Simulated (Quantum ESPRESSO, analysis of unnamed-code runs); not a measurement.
# N_C in SiC (P6_3mc): configuration coordinates (+1/0) (Quantum ESPRESSO), part 2 of 2

How strongly does a change of charge (+1/0) at N_C couple to the lattice of SiC (P6_3mc)? Model: a cell of 108 host atoms with 1 C taken out and 1 N put in.

Quantum ESPRESSO 7.5; Quantum ESPRESSO plane-wave DFT, PBE, GBRV 1.5 PBE potentials; two charge states of a defect supercell and the line between their minima.

So far: Starting point; Relaxation at charge +1; Relaxation at charge 0.

### Step 3. Relaxation at charge 0 (continued)

Level of this step: Quantum ESPRESSO plane-wave DFT, PBE, GBRV 1.5 PBE potentials; relaxation of all atoms of a defect supercell at fixed charge in a uniform background (Quantum ESPRESSO).

Levels next to the filling edge at the end (bands from 1, the run's own zero):

| spin | band | energy (eV) | filled by count |
| --- | --- | --- | --- |
| up | 213 | 9.075 | yes |
| up | 214 | 9.375 | yes |
| up | 215 | 9.396 | yes |
| up | 216 | 9.397 | yes |
| up | 217 | 11.635 | yes |
| up | 218 | 12.136 | no |
| up | 219 | 12.136 | no |
| up | 220 | 12.152 | no |
| up | 221 | 12.152 | no |
| up | 222 | 12.153 | no |
| down | 212 | 9.076 | yes |
| down | 213 | 9.078 | yes |
| down | 214 | 9.379 | yes |
| down | 215 | 9.398 | yes |
| down | 216 | 9.399 | yes |
| down | 217 | 11.847 | no |
| down | 218 | 12.181 | no |
| down | 219 | 12.182 | no |
| down | 220 | 12.183 | no |
| down | 221 | 12.192 | no |

From the first step to the last the energy fell by 0.923 eV, and the largest move was 0.07 Å (Si51).

### Step 4. Single points along the line

The straight line between the two minima reduces the change of structure to one coordinate; points past both ends test how harmonic the wells are.

R(λ) = R₀ + λ (R₁ − R₀), centre of mass held: λ = 0 is the minimum of charge 0, λ = 1 that of charge +1. One of the runs, charge +1 at λ = 0:

File pw.in:

```
&CONTROL
  calculation = 'scf'
  prefix = 'pwscf'
  outdir = './tmp'
  pseudo_dir = './pseudo'
  tprnfor = .true.
  disk_io = 'low'
/
&SYSTEM
  ibrav = 0
  nat = 108
  ntyp = 3
  ecutwfc = 45
  ecutrho = 360
  nbnd = 224
  occupations = 'smearing'
  smearing = 'fd'
  degauss = 0.00073499
  tot_charge = 1
  nosym = .true.
/
&ELECTRONS
  conv_thr = 1d-07
  electron_maxstep = 100
  mixing_beta = 0.5
  startingpot = 'file'
  startingwfc = 'file'
/
ATOMIC_SPECIES
Si    28.0850 si_pbe_v1.uspp.F.UPF
C     12.0110 c_pbe_v1.2.uspp.F.UPF
N     14.0070 n_pbe_v1.2.uspp.F.UPF
CELL_PARAMETERS angstrom
   9.2819157601    0.0000000000    0.0000000000
  -4.6409578800    8.0383750116    0.0000000000
   0.0000000000    0.0000000000   15.1809864258
ATOMIC_POSITIONS crystal
Si     0.1104935057    0.2220325947    0.8330408373
Si     0.2216398533    0.1107010353    0.3332991443
[... 48 atom lines left out ...]
Si     0.5551583771    0.4441874114    0.6697932790
[... 1 atom line left out ...]
Si     0.3290213831    0.3310891429    0.4995666885
[... 5 atom lines left out ...]
N      0.5550307778    0.4440620442    0.5422650537
[... 29 atom lines left out ...]
Si     0.6679029745    0.3311750915    0.4995909042
[... 3 atom lines left out ...]
C      0.7769320388    0.5550704298    0.7068813778
[... 7 atom lines left out ...]
Si     0.6679460667    0.6700380042    0.4995662363
[... 6 atom lines left out ...]
C      0.7772803974    0.8889049029    0.0414712817
K_POINTS gamma
```

On the command line:

```sh
OMP_NUM_THREADS=1 mpirun -n 4 pw.x -in pw.in > pw.out
```

The log of the run:

```text
[shortened: banners, details of potentials and solvers, and blank lines are left out]
[banner, memory and clock lines left out]
     gamma-point specific algorithms are used
     one sub-group per band group will be used
     bravais-lattice index     =            0
     lattice parameter (alat)  =      17.5403  a.u.
     unit-cell volume          =    7643.6797 (a.u.)^3
     number of atoms/cell      =          108
     number of atomic types    =            3
     number of electrons       =       432.00
     number of Kohn-Sham states=          224
     kinetic-energy cutoff     =      45.0000  Ry
     charge density cutoff     =     360.0000  Ry
     scf convergence threshold =      1.0E-07
     mixing beta               =       0.5000
     number of iterations used =            8  plain     mixing
     Exchange-correlation= SLA  PW   PBE  PBE
                           (   1   4   3   4   0   0   0)
     crystal axes: (cart. coord. in units of alat)
[...]
The initial density is read from file :
     ./tmp/pwscf.save/charge-density
     Self-consistent Calculation
     iteration #  1     ecut=    45.00 Ry     beta= 0.50
[...]
total energy              =   -1148.65484181 Ry
     estimated scf accuracy    <       0.33999486 Ry
     iteration #  2     ecut=    45.00 Ry     beta= 0.50
[...]
total energy              =   -1148.82863751 Ry
     estimated scf accuracy    <       0.00000018 Ry
     iteration # 10     ecut=    45.00 Ry     beta= 0.50
[...]
k = 0.0000 0.0000 0.0000 ( 19510 PWs)   bands (ev):
    -7.2669  -5.7849  -5.3828  -5.2672  -4.2312  -4.2311  -4.1442  -4.1440
[...]
the Fermi energy is     9.9749 ev
!    total energy              =   -1148.82863760 Ry
     estimated scf accuracy    <       0.00000002 Ry
[...]
convergence has been achieved in  10 iterations
     Forces acting on atoms (cartesian axes, Ry/au):
     atom    1 type  1   force =    -0.00051735   -0.00033254    0.00600549
[...]
Total force =     0.085349     Total SCF correction =     0.000357
```

Energies over each state's relaxed minimum (eV):

| λ | Q (amu½ Å) | charge +1 | charge 0 |
| --- | --- | --- | --- |
| -0.5 | -0.183 | 0.1411 | 0.0148 |
| 0 | 0.000 | 0.0624 | 0.0000 |
| 0.33 | 0.121 | 0.0279 | 0.0060 |
| 0.67 | 0.245 | 0.0066 | 0.0252 |
| 1 | 0.365 | 0.0000 | 0.0562 |
| 1.5 | 0.548 | 0.0161 | 0.1258 |

### Step 5. Configuration-coordinate diagram

Each curve is fitted by a parabola E = ½ Ω² Q² through its minimum; S = relaxation energy / ħΩ.

ΔQ = 0.365 amu½ Å, ΔR = 0.073 Å, modal mass 25.0 amu.

| state | ħΩ (meV) | relaxation energy (eV) | S | largest miss (meV) |
| --- | --- | --- | --- | --- |
| charge +1 | 62.6 | 0.062 | 1.00 | 0.4 |
| charge 0 | 59.2 | 0.056 | 0.95 | 0.8 |

### Step 6. Results

```
ΔQ                                 : 0.37 amu½ Å
relaxation energy of charge plus 1 : 0.06 eV
relaxation energy of charge 0      : 0.06 eV
Huang–Rhys factor of charge 0      : 0.9
```

In words: The change of charge moves the atoms by ΔQ = 0.37 amu½ Å, and the cell's lattice takes up 0.06 eV (charge +1) and 0.06 eV (charge 0). From the minimum of charge 0 to that of charge +1 the largest moves are 0.01 to 0.02 Å, by 11 Si atoms, 1.9 to 4.8 Å from the defect's centre. These are differences at fixed charge from uncorrected cell energies; ions beyond the cell can't answer, so in an ionic host they are too small. No level is placed here, since that needs the host's edges and a correction. Limits: one start from small random displacements, which can miss a deeper distorted minimum; one cell of 108 atoms at the zone centre, images 9.3 Å apart; that one point can miss the host's band edges, so a level near an edge may be bound by the sampling alone; PBE makes the gap too small and tends to spread out bound carriers.

[Logs are printed without paths, hosts, clocks, repeated set-up lines and the standing remarks that a program may print on its own settings, such as how far it seeks lower states.]

[Hosts, paths, dates, database ids (printed as entryN), source tags and the programs' standing remarks are cut or masked in the printed files.]
